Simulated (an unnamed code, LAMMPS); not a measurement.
# A ladder of settings on K+ BF4- in propylene carbonate and diethyl carbonate at 330 K (197 atoms)

Aim: see how far forces, energy, pressure and gap of K+ BF4- in propylene carbonate and diethyl carbonate at 330 K (197 atoms) move when the settings change, and what each change costs. A setting counts as converged where the r.m.s. difference of forces stays under 1 % of the r.m.s. force.

Program: the unnamed code. Level of theory: Kohn-Sham DFT, PBE+D4, PAW (set soft_2), plane waves. Results are calculated unless marked as measured.

### 1. Set-up

The cell holds 197 atoms: 55 C, 36 O, 100 H, 1 B, 4 F and 1 K. Its edges and angles: a = 13.265 Å, b = 13.265 Å, c = 13.265 Å, α = 90.0°, β = 90.0°, γ = 90.0°. 5 propylene carbonate, 7 diethyl carbonate, 1 K+, 1 BF4- placed at random, at 1.04 g/cm³; overlaps pushed apart, then 10 ps at 550 K with stiff harmonic cages for PF6 and BF4 with UFF radii; Joung-Cheatham ions (J. Phys. Chem. B 112, 9020 (2008)); MMFF94 bonds, angles, torsions, charges and radii (Halgren, J. Comput. Chem. 17, 490 (1996)) in harmonic and 12-6 forms; charges of ions scaled by 0.8. Snapshot after 30 ps at 330 K and fixed volume.

Before any run, some limits are plain. The network of contacts between molecules at the start is that of the classical potential that made the cell, and needn't be the one that DFT or experiment would give. The density was typed from a rule of thumb and may lie off the real one at this temperature. The Brillouin zone is sampled at Γ only, in a cell whose shortest periodic width is 13 Å.

### 2. The classical run that made the cell

A classical potential supplies the starting structure, since it reaches far longer times than DFT.

This step: classical MD, stiff harmonic cages for PF6 and BF4 with UFF radii; Joung-Cheatham ions (J. Phys. Chem. B 112, 9020 (2008)); MMFF94 bonds, angles, torsions, charges and radii (Halgren, J. Comput. Chem. 17, 490 (1996)) in harmonic and 12-6 forms; charges of ions scaled by 0.8 (LAMMPS 22 Jul 2025 - Update 4).

in.lmp

```
# K+ BF4- in propylene carbonate and diethyl carbonate
units real
atom_style full
boundary p p p
bond_style harmonic
angle_style harmonic
dihedral_style opls
improper_style harmonic
special_bonds lj 0 0 0.5 coul 0 0 0.75
read_data data.lmp
neigh_modify delay 0 every 1 check yes one 4000
comm_modify cutoff 12.0
timestep 0.5
thermo_style custom step time temp pe press density
thermo_modify norm yes
# push overlapping molecules apart
pair_style soft 2.6
pair_coeff * * 0.0
variable a equal ramp(1,60)
fix ad all adapt 1 pair soft a * * v_a
velocity all create 550 238320 mom yes dist gaussian
fix lim all nve/limit 0.03
fix lan all langevin 550 550 50 238321 zero yes
thermo 1000
run 3000 post no
unfix ad
pair_style lj/cut/coul/long 9.0
pair_modify mix arithmetic tail yes
pair_coeff 1 1 0.0678 3.3680   # C
pair_coeff 2 2 0.0763 3.0430   # O
pair_coeff 3 3 0.0678 3.4070   # C
pair_coeff 4 4 0.0763 2.9870   # O
pair_coeff 5 5 0.0216 2.5400   # H
pair_coeff 6 6 0.1800 3.6375   # B
# [... 20 lines left out ...]
compute msd all msd com yes
thermo 7500
fix md all nvt temp 330 330 100
run 30000 post no
print "== T330: mean square displacement over the hold $(c_msd[4]:%.2f) A^2"
unfix md
uncompute msd
write_dump all custom T330.dump id type xs ys zs modify sort id
```

The run is started by

```bash
> lmp -in in.lmp -log none -nocite
```

Numbers of over 12 decimals in the logs are rounded to 6 here.

What it wrote:

```text
LAMMPS (22 Jul 2025 - Update 4)
Reading data file ...
  orthogonal box = (0 0 0) to (13.26501 13.26501 13.26501)
  197 atoms
  orthogonal box = (0 0 0) to (13.26501 13.26501 13.26501)
  194 bonds
  318 angles
  336 dihedrals
  12 impropers
WARNING: Bond/angle/dihedral extent > half of periodic box length
   Step          Time           Temp          PotEng         Press         Density
         0   0              550            0.21462091     1951.9602      1.0410008
      1000   500            485.68373      1.5481905      4024.3688      1.0410008
      2000   1000           480.45219      1.5430733      20379.34       1.0410008
      3000   1500           468.43485      1.4472725      6745.4504      1.0410008
WARNING: Bond/angle/dihedral extent > half of periodic box length
PPPM initialization ...
  G vector (1/distance) = 0.29768756
  grid = 8 8 8
[... 31 lines left out ...]
WARNING: Bond/angle/dihedral extent > half of periodic box length
   Step          Time           Temp          PotEng         Press         Density
[... 4 lines left out ...]
WARNING: Bond/angle/dihedral extent > half of periodic box length
WARNING: Bond/angle/dihedral extent > half of periodic box length
   Step          Time           Temp          PotEng         Press         Density
[... 2 lines left out ...]
     30000   29000          329.63689     -2.1955974      6817.3892      1.0410008
     37500   36500          367.07925     -2.0792949     -2142.4201      1.0410008
     45000   44000          307.99245     -2.1303471      3146.3247      1.0410008
     47000   46000          297.83973     -2.2432164     -5207.7175      1.0410008
WARNING: Bond/angle/dihedral extent > half of periodic box length
== T330: mean square displacement over the hold 12.67 A^2
```

The input also reads data.lmp (atoms, bonds and types; not printed here).

### 3. Plane-wave single point

The first run fixes the reference, at a cutoff of 420 eV.

input.yaml

```yaml
crystal:
  lattice:
    - [13.26501, 0.0, 0.0]
    - [0.0, 13.26501, 0.0]
    - [0.0, 0.0, 13.26501]
  atoms:
    - { symbol: C, position: [0.33662, 0.19716, 0.86496] }
    - { symbol: C, position: [0.39235, 0.22986, 0.95824] }
    - { symbol: O, position: [0.49622, 0.21181, 0.93461] }
    - { symbol: C, position: [0.56036, 0.25634, 0.99832] }
    - { symbol: O, position: [0.53695, 0.30299, 0.07432] }
    - { symbol: O, position: [0.65504, 0.2423, 0.96744] }
    - { symbol: C, position: [0.73324, 0.2737, 0.03726] }
    - { symbol: C, position: [0.74932, 0.38759, 0.02541] }
    - { symbol: H, position: [0.35499, 0.2486, 0.80124] }
    - { symbol: H, position: [0.25754, 0.20287, 0.87298] }
    - { symbol: H, position: [0.35299, 0.11792, 0.84969] }
    - { symbol: H, position: [0.36997, 0.31093, 0.96426] }
    - { symbol: H, position: [0.36789, 0.18105, 0.01677] }
    - { symbol: H, position: [0.70659, 0.26098, 0.11954] }
    - { symbol: H, position: [0.80249, 0.23534, 0.02119] }
    - { symbol: H, position: [0.8014, 0.39695, 0.08541] }
    - { symbol: H, position: [0.67763, 0.42982, 0.04635] }
    - { symbol: H, position: [0.78261, 0.40477, 0.94926] }
    - { symbol: C, position: [0.88741, 0.86053, 0.95724] }
    - { symbol: C, position: [0.98558, 0.85804, 0.89071] }
    - { symbol: O, position: [0.96906, 0.89411, 0.78994] }
    - { symbol: C, position: [0.93564, 0.82474, 0.72174] }
    - { symbol: O, position: [0.90665, 0.73908, 0.74144] }
    - { symbol: O, position: [0.92783, 0.87492, 0.62736] }
    - { symbol: C, position: [0.9036, 0.80916, 0.54902] }
    - { symbol: C, position: [0.99507, 0.75196, 0.51425] }
    - { symbol: H, position: [0.86813, 0.93875, 0.9834] }
    - { symbol: H, position: [0.89155, 0.8167, 0.02369] }
    - { symbol: H, position: [0.82717, 0.82882, 0.9097] }
    - { symbol: H, position: [0.03639, 0.91023, 0.93625] }
    - { symbol: H, position: [0.02768, 0.78314, 0.88806] }
    - { symbol: H, position: [0.84614, 0.7557, 0.57684] }
    [... 159 atom lines left out ...]
    - { symbol: B, position: [0.01786, 0.21609, 0.12504] }
    - { symbol: F, position: [0.92106, 0.24922, 0.16117] }
    - { symbol: F, position: [0.02268, 0.108, 0.11163] }
    - { symbol: F, position: [0.07877, 0.22351, 0.20999] }
    - { symbol: F, position: [0.06715, 0.2761, 0.05442] }
    - { symbol: K, position: [0.06146, 0.0116, 0.27638] }
kpoints:
  mp_grid: { grid: [1, 1, 1] }
hamiltonian:
  xc: pbe
  dispersion: d4
scf:
  occupations: { method: fermi_dirac, width: 0.025 }
output:
  forces: true
  stress: true
  populations: true
  dos:
    method: { smearing: { sigma: 0.1 } }
    de: 0.1
    projected: { site_lists: { B: [B], C: [C], F: [F], H: [H], K: [K] } }
  eigenvalues: true
  write_density: true
  write_potential: true
  volumetric_format: npy
  elf: true
```

The run is started by

```bash
> dft run input.yaml --threads 8 --pin off --max-ram 15872MiB --backend cpu --events-out ev --progress --plain --runs-dir out
```

What it wrote:

```text
Engine: dft, x86_64-unknown-linux-gnu
Pseudopotentials: kind: paw
Pseudopotential: C, paw, valence charge 4, recommended cutoff 420 eV (normal), C.paw
Pseudopotential: O, paw, valence charge 6, recommended cutoff 420 eV (normal), O.paw
Pseudopotential: H, paw, valence charge 1, recommended cutoff 420 eV (normal), H.paw
Pseudopotential: B, paw, valence charge 3, recommended cutoff 420 eV (normal), B.paw
Pseudopotential: F, paw, valence charge 7, recommended cutoff 420 eV (normal), F.paw
Pseudopotential: K, paw, valence charge 9, recommended cutoff 420 eV (normal), K.paw
[... 5 lines on functional and potentials left out ...]
Crystal: 197 atoms, lattice volume = 2334.118 Å³
Basis set: ecut = 420 eV, 45769 PW (Γ), exchange–correlation on 180×180×180 points (8 copies of the dense FFT grid, shifted against one another)
Bands: 485, of which v1, the nominal top of the filled ones, is band 288 counted from 1 (287 counted from 0)
Symmetry: 1 space group operations
Space group: P1 (ITA 1), of the structure as read, at distance tolerance 1.3e-4 Å
k-points: 1
[... 13 lines on functional and potentials left out ...]
Initial density: superposition of atomic densities (neutral atoms: chi_scale 0, normalization atom), corrected by the library's trained network
Initial wavefunctions: pseudopotential atomic-orbital guess
Functional: x = pbe(κ = 0.804, μ = 0.219515), c = pbe(β = 0.066725)
SCF iter   1: F=—  HF=-40749.968760 eV  |F-HF|=—  |Δ(HF+E_count)|=         —  Δρ=4.75e-3  dr2=6.79e-1  ethr=1.77e-3  ⟨swp⟩=6.0  Hψ=2232  notcnv=0  defer=76
preconditioner: auto → Resta (q_TF=auto, 2.161 Å⁻¹)  ε∞=2.3  [insulator: Δε(μ)=5.160 eV  Ē_g=15.943 eV  σ=0.025 eV  W_gap=1.00  n_scr=388 (ndim 8)  ℏωp=18.1 eV  f_vac=0.316  D(μ)=0.00/eV (n_scr^D=0)  ε∞_Penn≈2.3]
SCF iter   2: F=—  HF=-40749.840913 eV  |F-HF|=—  |Δ(HF+E_count)|=   1.28e-1  Δρ=2.45e-3  dr2=1.54e-1  ethr=1.18e-4  ⟨swp⟩=2.0  Hψ=704  notcnv=0  defer=190
SCF iter   3: F=—  HF=-40749.838189 eV  |F-HF|=—  |Δ(HF+E_count)|=   2.72e-3  Δρ=1.58e-3  dr2=6.70e-2  ethr=2.67e-5  ⟨swp⟩=5.0  Hψ=591  notcnv=0  defer=190
SCF iter   4: F=—  HF=-40749.828518 eV  |F-HF|=—  |Δ(HF+E_count)|=   9.67e-3  Δρ=4.86e-4  dr2=8.27e-3  ethr=1.16e-5  ⟨swp⟩=3.0  Hψ=571  notcnv=0  defer=190
SCF iter   5: F=—  HF=-40749.827568 eV  |F-HF|=—  |Δ(HF+E_count)|=   9.50e-4  Δρ=2.36e-4  dr2=1.60e-3  ethr=1.44e-6  ⟨swp⟩=2.0  Hψ=814  notcnv=0  defer=192
SCF iter   6: F=—  HF=-40749.827224 eV  |F-HF|=—  |Δ(HF+E_count)|=   3.44e-4  Δρ=1.17e-4  dr2=3.11e-4  ethr=2.79e-7  ⟨swp⟩=2.0  Hψ=583  notcnv=0  defer=192
SCF iter   7: F=—  HF=-40749.827158 eV  |F-HF|=—  |Δ(HF+E_count)|=   6.55e-5  Δρ=3.74e-5  dr2=2.92e-5  ethr=5.39e-8  ⟨swp⟩=2.0  Hψ=583  notcnv=0  defer=192
SCF iter   8: F=—  HF=-40749.828058 eV  |F-HF|=—  |Δ(HF+E_count)|=   8.99e-4  Δρ=2.14e-5  dr2=9.67e-6  ethr=5.07e-9  ⟨swp⟩=3.0  Hψ=587  notcnv=0  defer=192
SCF iter   9: F=—  HF=-40749.828056 eV  |F-HF|=—  |Δ(HF+E_count)|=   1.77e-6  Δρ=5.82e-6  dr2=8.51e-7  ethr=1.68e-9  ⟨swp⟩=2.0  Hψ=571  notcnv=0  defer=192
SCF iter  10: F=—  HF=-40749.828056 eV  |F-HF|=—  |Δ(HF+E_count)|=   1.44e-8  Δρ=2.88e-6  dr2=2.00e-7  ethr=1.48e-10  ⟨swp⟩=2.0  Hψ=577  notcnv=0  defer=192
SCF iter  11: F=-40749.828056 eV  HF=-40749.828056 eV  |F-HF|=2.11e-8  |Δ(HF+E_count)|=   1.42e-8  Δρ=1.31e-6  dr2=4.41e-8  ethr=1.74e-11  ⟨swp⟩=19.0  Hψ=4528  notcnv=0
SCF 1 converged in 11 iterations: F = -40749.828056 eV  dr2 = 4.41e-8
  greatest PAW one-centre occupation: 0.987 electrons in one spin orbital (limit 2), on the K atom at site 196 (counted from 0), in its partial waves of l = 0
WARN: The input density's exchange-correlation potential varies sharply where the density is thin. Do not read a vacuum level from v_tot or v_xc, or from such a field of the output density. On a cell that repeats whose density bears no net charge and no dipole along the vacuum's axis use v_es (v_loc + v_h of the components); [...]
SCF converged after 11 iterations
Free energy (F): -40749.828056 eV
Harris-Foulkes:  -40749.828056 eV  (|F-HF|=2.11e-8)
Internal energy: -40749.828056 eV  (E = F + TS)
E sigma→0 (E₀):  -40749.828056 eV
Fermi energy:    0.535138 eV
--- Per-component energies (eV) ---
  E_band       = -5241.469890
  E_kinetic    = 13841.582891
  E_local      = -54832.248365  (includes V_loc(G=0)·N_el)
  E_nonlocal   = 3711.609949
  E_hartree    = 21236.440338
  E_xc         = -6661.556853
  E_vxc        = -8399.846636  (∫ρ·V_xc dr)
  E_paw        = -12880.913307  (= ΣΔE_a)
  E_vpaw       = -2035.398117  (= ΣTr[D̂ρ^β])
  E_aug_tail   = -0.041369  (compensation charges beyond the density's cutoff)
  E_ewald      = -5156.258534
  E_disp       = -8.442806  (pairwise vdW)
  E_smearing   = -0.000000  (= −TS)
  E_closure    = 0.000000  (closes the sum)
  Σ components = -40749.828056   (vs F -40749.828056, Δ=0.00e0)
--- Forces (eV/Å), atoms counted from 1 ---
  atom   1  C      0.90930339    -0.04017373    -0.95542743
  atom   2  C     -1.08981066     0.75134132    -2.03030806
  atom   3  O      0.41999126     0.46959182     0.11396591
  atom   4  C      0.37495035     0.46251754     0.81928000
  atom   5  O     -0.26008640    -0.03441956    -0.10135982
  atom   6  O      0.25804690    -1.04018825    -0.35942018
  atom   7  C     -1.80220261     1.54591278     1.25707116
  atom   8  C     -1.00096689    -0.55315059    -0.49218852
  atom   9  H      0.11197995    -0.60579197     0.17389208
  atom  10  H     -1.47097057     0.21283279     0.50891521
  atom  11  H      0.20342061    -0.00776635    -0.39350684
  atom  12  H      0.80056258    -0.53187979     0.87932719
  atom  13  H     -0.12886833    -0.18093844     1.43836895
  atom  14  H      0.56668505    -0.15265899    -1.63180991
[...]
atom 196  F     -1.01024519    -0.23215261    -1.06495225
  atom 197  K     -0.36944282    -0.10667236    -0.04137180
  max |Σ_I F_I| component: 1.14e-4 eV/Å
--- Stress (GPa, compression-positive) ---
        0.820610      -0.009893       0.003501
       -0.009892       0.835576       0.216104
        0.003501       0.216104       1.037854
  P = ⅓ Tr σ = 0.8980 GPa (8.980 kbar)
--- Band table (eV) ---
  k-point 0: bands = ["-29.0016", "-24.9220", "-24.7658", "-24.7190", [... 469 levels ...], "10.2502", "10.3236", "10.3277", "10.3718", "10.3849", "10.4155", "10.4398", "10.4800", "10.5204", "10.5263", "10.5645", "10.5903"]
--- Löwdin populations: 197 sites ---
  site symbol       q [e]
     0      C      4.4523
     1      C      4.0430
     2      O      6.2617
[...]
196      K      8.1405
  spilling = 0.012861 (of n_electrons = 576.000000)
```

Run time: 32 s. Hardware: 8 threads of Intel Xeon Platinum 8259CL at 2.50GHz (Skylake/Cascade Lake), shared host; peak memory 3.5 GiB; 3.6 min of CPU time.

The program notes that the exchange-correlation potential is rough where the density is thin.

Numbers from this run:

```
free energy                                      : -40749.8281 eV
free energy per atom                             : -206.8519 eV/atom
SCF cycles                                       : 11
pressure                                         : 0.898 GPa
r.m.s. force component                           : 0.9356 eV/Å
longest force                                    : 4.681 eV/Å
Fermi energy                                     : 0.5351 eV
gap (highest filled to lowest empty level) : 4.827 eV
spilling of the projection                       : 0.01286
```

The r.m.s. force component of 0.94 eV/Å and the pressure of 0.90 GPa set the scale for the differences below.

(Continued in part 2 of 3.)

[Logs are printed without paths, hosts, clocks, repeated set-up lines and the standing remarks that a program may print on its own settings, such as how far it seeks lower states.]

[Hosts, paths, dates, database ids (printed as entryN), source tags and the programs' standing remarks are cut or masked in the printed files.]

[The MMFF94 radii named for the starting cell were scaled by 0.96; in molecules described by MMFF94, hydrogen bound to N, O or S took a small fixed 12-6 site in their place.]
